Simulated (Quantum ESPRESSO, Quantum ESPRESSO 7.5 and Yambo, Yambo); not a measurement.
# NaCl (Fm-3m): G0W0 on several meshes in Yambo

How does the mesh move the gap of NaCl (Fm-3m)?

Method: PBE and many-body steps on it, plane waves, in Quantum ESPRESSO 7.5 and Yambo 5.3.0.

This is a report of a sequence of runs, with most program output left out.

The database entry behind the starting cell differs from later determinations by our own check (an axis about 0.4 % short against later determinations), so it need not match the best structure at ambient conditions.

## Step 1: Set-up

The structure is cubic, space group Fm-3m (No. 225). The conventional cell has a = 5.620 Å, b = 5.620 Å, c = 5.620 Å, α = 90.00°, β = 90.00°, γ = 90.00°. Na has 6 Cl at 2.81 Å nearest. Nearest to Cl lie 6 Na at 2.81 Å. Farther neighbours and most contacts between anions are not listed.

The cell and positions come from the Crystallography Open Database and are kept as given unless a step says otherwise.

## Step 2: Empty states on the mesh, 4×4×4 mesh, 531 bands

This step: Quantum ESPRESSO 7.5; DFT, PBE, plane waves, norm-conserving pseudopotentials.

The sums over transitions need many empty states on a uniform mesh; this step solves for them.

Contents of pw.in:

```
&control
  calculation = 'nscf'
  prefix = 'x'
  outdir = 'o'
  pseudo_dir = 'pseudo'
/
&system
  ibrav = 0
  nat = 2
  ntyp = 2
  ecutwfc = 76.0
  nbnd = 531
  force_symmorphic = .true.
/
&electrons
  conv_thr = 1e-9
  electron_maxstep = 80
  diago_full_acc = .true.
  diago_thr_init = 5e-6
/
ATOMIC_SPECIES
  Na 22.99 Na.upf
  Cl 35.45 Cl.upf
CELL_PARAMETERS angstrom
  0.0000000000 2.8100000000 2.8100000000
  2.8100000000 0.0000000000 2.8100000000
  2.8100000000 2.8100000000 0.0000000000
ATOMIC_POSITIONS crystal
  Na 0.0000000000 0.0000000000 0.0000000000
  Cl 0.5000000000 0.5000000000 0.5000000000
K_POINTS automatic
  4 4 4 0 0 0
```

Run with:

```bash
> OMP_NUM_THREADS=1 mpirun -n 4 pw.x -nk 4 -in pw.in > pw.out
```

It took 62 s on 4 MPI ranks of Arm Neoverse V2, shared host; peak memory 0.95 GiB.

This step gave:

```yaml
gap: 5.150 eV
k_of_the_valence_top: 0, 0, 0
k_of_the_conduction_bottom: 0, 0, 0
least_direct_gap: 5.150 eV
k_points_computed: 8
lowest_point_of_the_top_converged_band_above_the_valence_top: 279.9115 eV
```

On this mesh the gap is 5.150 eV.

The density comes from a self-consistent run that is not shown.

## Step 3: Conversion and set-up

This step: Yambo 5.3.0; conversion and set-up on PBE, plane waves, norm-conserving pseudopotentials.

The states are converted to the many-body program's format and the q mesh is built.

Run with:

```bash
> (cd o/x.save; p2y > p2y.log; mv SAVE ../..); yambo > setup.log
```

## Step 4: 4×4×4

Now the one-shot GW correction: screening in the RPA, then the self-energy of the levels asked for.

This step: G0W0 on PBE, plane waves, norm-conserving pseudopotentials.

Contents of gw2.in:

```
HF_and_locXC
gw0
dyson
ppa
em1d
rim_cut
RandQpts= 1000000
RandGvec= 1 RL
EXXRLvcs= 76 Ry
VXCRLvcs= 304 Ry
Chimod= "HARTREE"
% BndsRnXp
 1 | 221 |
%
NGsBlkXp= 17 Ry
% LongDrXp
 1 | 1 | 1 |
%
% GbndRnge
 1 | 221 |
%
DysSolver= "n"
ExtendOut
PPAPntXp= 27.21138 eV
% QPkrange
 1 | 1 | 7 | 10 |
%
```

Run with:

```bash
> OMP_NUM_THREADS=1 mpirun -n 4 yambo -F gw2.in -J gw2 -C gw2 > gw2.log
```

This step gave:

```
G0W0 gap on the points computed              : 8.148 eV
starting gap on the mesh                     : 5.150 eV
k of the valence top                         : 0, 0, 0
k of the conduction bottom                   : 0, 0, 0
least direct G0W0 gap on the computed points : 8.148 eV
Z at the valence top                         : 0.8140
Z at the conduction bottom                   : 0.8673
```

The gap on the mesh goes from 5.15 eV to 8.15 eV, a correction of +3.00 eV.

## Step 5: Empty states on the mesh, 2×2×2 mesh, 221 bands

This step: Quantum ESPRESSO 7.5; DFT, PBE, plane waves, norm-conserving pseudopotentials.

pw.in, as its differences from that of step 2:

```diff
@@ -11,3 +11,3 @@
   ecutwfc = 76.0
-  nbnd = 531
+  nbnd = 221
   force_symmorphic = .true.
@@ -31,2 +31,2 @@
 K_POINTS automatic
-  4 4 4 0 0 0
+  2 2 2 0 0 0
```

Run with:

```bash
> OMP_NUM_THREADS=1 mpirun -n 4 pw.x -nk 4 -in pw.in > pw.out
```

The job ended after 7.2 s (4 MPI ranks; peak memory 0.39 GiB).

This step gave:

```
gap                                                           : 5.150 eV
k of the valence top                                          : 0, 0, 0
k of the conduction bottom                                    : 0, 0, 0
least direct gap                                              : 5.150 eV
k points computed                                             : 3
lowest point of the top converged band, above the valence top : 156.4618 eV
```

On this mesh the gap is 5.150 eV.

## Step 6: Conversion and set-up

This step: Yambo 5.3.0; conversion and set-up on PBE, plane waves, norm-conserving pseudopotentials.

Run with:

```bash
> (cd o/x.save; p2y > p2y.log; mv SAVE ../..); yambo > setup.log
```

## Step 7: 2×2×2

This step: G0W0 on PBE, plane waves, norm-conserving pseudopotentials.

Contents of gw11.in:

```
HF_and_locXC
gw0
dyson
ppa
em1d
rim_cut
RandQpts= 1000000
RandGvec= 1 RL
EXXRLvcs= 76 Ry
VXCRLvcs= 304 Ry
Chimod= "HARTREE"
% BndsRnXp
 1 | 221 |
%
NGsBlkXp= 17 Ry
% LongDrXp
 1 | 1 | 1 |
%
% GbndRnge
 1 | 221 |
%
DysSolver= "n"
ExtendOut
PPAPntXp= 27.21138 eV
% QPkrange
 1 | 1 | 7 | 10 |
%
```

Run with:

```bash
> OMP_NUM_THREADS=1 mpirun -n 4 yambo -F gw11.in -J gw11 -C gw11 > gw11.log
```

Numbers from this step:

```yaml
g0w0_gap_on_the_points_computed: 7.973 eV
starting_gap_on_the_mesh: 5.150 eV
k_of_the_valence_top: 0, 0, 0
k_of_the_conduction_bottom: 0, 0, 0
least_direct_g0w0_gap_on_the_computed_points: 7.973 eV
z_at_the_valence_top: 0.8132
z_at_the_conduction_bottom: 0.8596
```

Against G0W0 in Yambo (4×4×4 mesh, 221 bands, screening to 231.3 eV, Godby-Needs plasmon pole), the gap moves by −0.175 eV.

## Step 8: Empty states on the mesh, 6×6×6 mesh, 221 bands

This step: Quantum ESPRESSO 7.5; DFT, PBE, plane waves, norm-conserving pseudopotentials.

pw.in, as its differences from that of step 5:

```diff
@@ -31,2 +31,2 @@
 K_POINTS automatic
-  2 2 2 0 0 0
+  6 6 6 0 0 0
```

Run with:

```bash
> OMP_NUM_THREADS=1 mpirun -n 4 pw.x -nk 4 -in pw.in > pw.out
```

The job ended after 27 s (4 MPI ranks; peak memory 0.46 GiB).

This step gave:

```
gap                                                           : 5.150 eV
k of the valence top                                          : 0, 0, 0
k of the conduction bottom                                    : 0, 0, 0
least direct gap                                              : 5.150 eV
k points computed                                             : 16
lowest point of the top converged band, above the valence top : 156.4618 eV
```

On this mesh the gap is 5.150 eV.

## Step 9: Conversion and set-up

This step: Yambo 5.3.0; conversion and set-up on PBE, plane waves, norm-conserving pseudopotentials.

Run with:

```bash
> (cd o/x.save; p2y > p2y.log; mv SAVE ../..); yambo > setup.log
```

## Step 10: 6×6×6

This step: G0W0 on PBE, plane waves, norm-conserving pseudopotentials.

Contents of gw12.in:

```
HF_and_locXC
gw0
dyson
ppa
em1d
rim_cut
RandQpts= 1000000
RandGvec= 1 RL
EXXRLvcs= 76 Ry
VXCRLvcs= 304 Ry
Chimod= "HARTREE"
% BndsRnXp
 1 | 221 |
%
NGsBlkXp= 17 Ry
% LongDrXp
 1 | 1 | 1 |
%
% GbndRnge
 1 | 221 |
%
DysSolver= "n"
ExtendOut
PPAPntXp= 27.21138 eV
% QPkrange
 1 | 1 | 7 | 10 |
%
```

Run with:

```bash
> OMP_NUM_THREADS=1 mpirun -n 4 yambo -F gw12.in -J gw12 -C gw12 > gw12.log
```

Numbers from this step:

* G0W0 gap on the points computed: 8.148 eV
* starting gap on the mesh: 5.150 eV
* k of the valence top: 0, 0, 0
* k of the conduction bottom: 0, 0, 0
* least direct G0W0 gap on the computed points: 8.148 eV

Against G0W0 in Yambo (4×4×4 mesh, 221 bands, screening to 231.3 eV, Godby-Needs plasmon pole), the gap moves by −0.0003 eV.

## Step 11: Side by side

| run | mesh | bands | screening cutoff (eV) | DFT gap (eV) | gap on the mesh (eV) | direct (eV) |
| --- | --- | --- | --- | --- | --- | --- |
| 4×4×4 | 4×4×4 | 221 | 231.3 | 5.150 | 8.148 | 8.148 |
| 2×2×2 | 2×2×2 | 221 | 231.3 | 5.150 | 7.973 | 7.973 |
| 6×6×6 | 6×6×6 | 221 | 231.3 | 5.150 | 8.148 | 8.148 |

## Step 12: What came out

* 4×4×4: 8.148 eV
* 2×2×2: 7.973 eV
* 6×6×6: 8.148 eV
* known limits: not at the basis limit; coarse k mesh

**Reading.** 2×2×2: −0.175 eV against 4×4×4. 6×6×6: no change against 4×4×4. Bands and cutoff are finite, so the gap is not at the basis limit. The miss can reach some tenths of an eV and take either sign; the mesh is an error of its own. In the G0W0 runs levels were corrected at 1 k point alone, so a gap called «on the mesh» is the least over those, and an edge elsewhere would be missed. The 4×4×4 mesh is coarse for this cell, which bears on the long-range parts of exchange and screening.

[Paths, hosts, dates, memory and timing lines, banners, echoed tables and standing remarks are left out of the program output.]

[Logs are printed without paths, hosts, clocks, repeated set-up lines and the standing remarks that a program may print on its own settings, such as how far it seeks lower states.]

[Runs of the session that timed out or met a known fault of the program may be left out.]

[Hosts, paths, dates, database ids (printed as entryN), source tags and the programs' standing remarks are cut or masked in the printed files.]
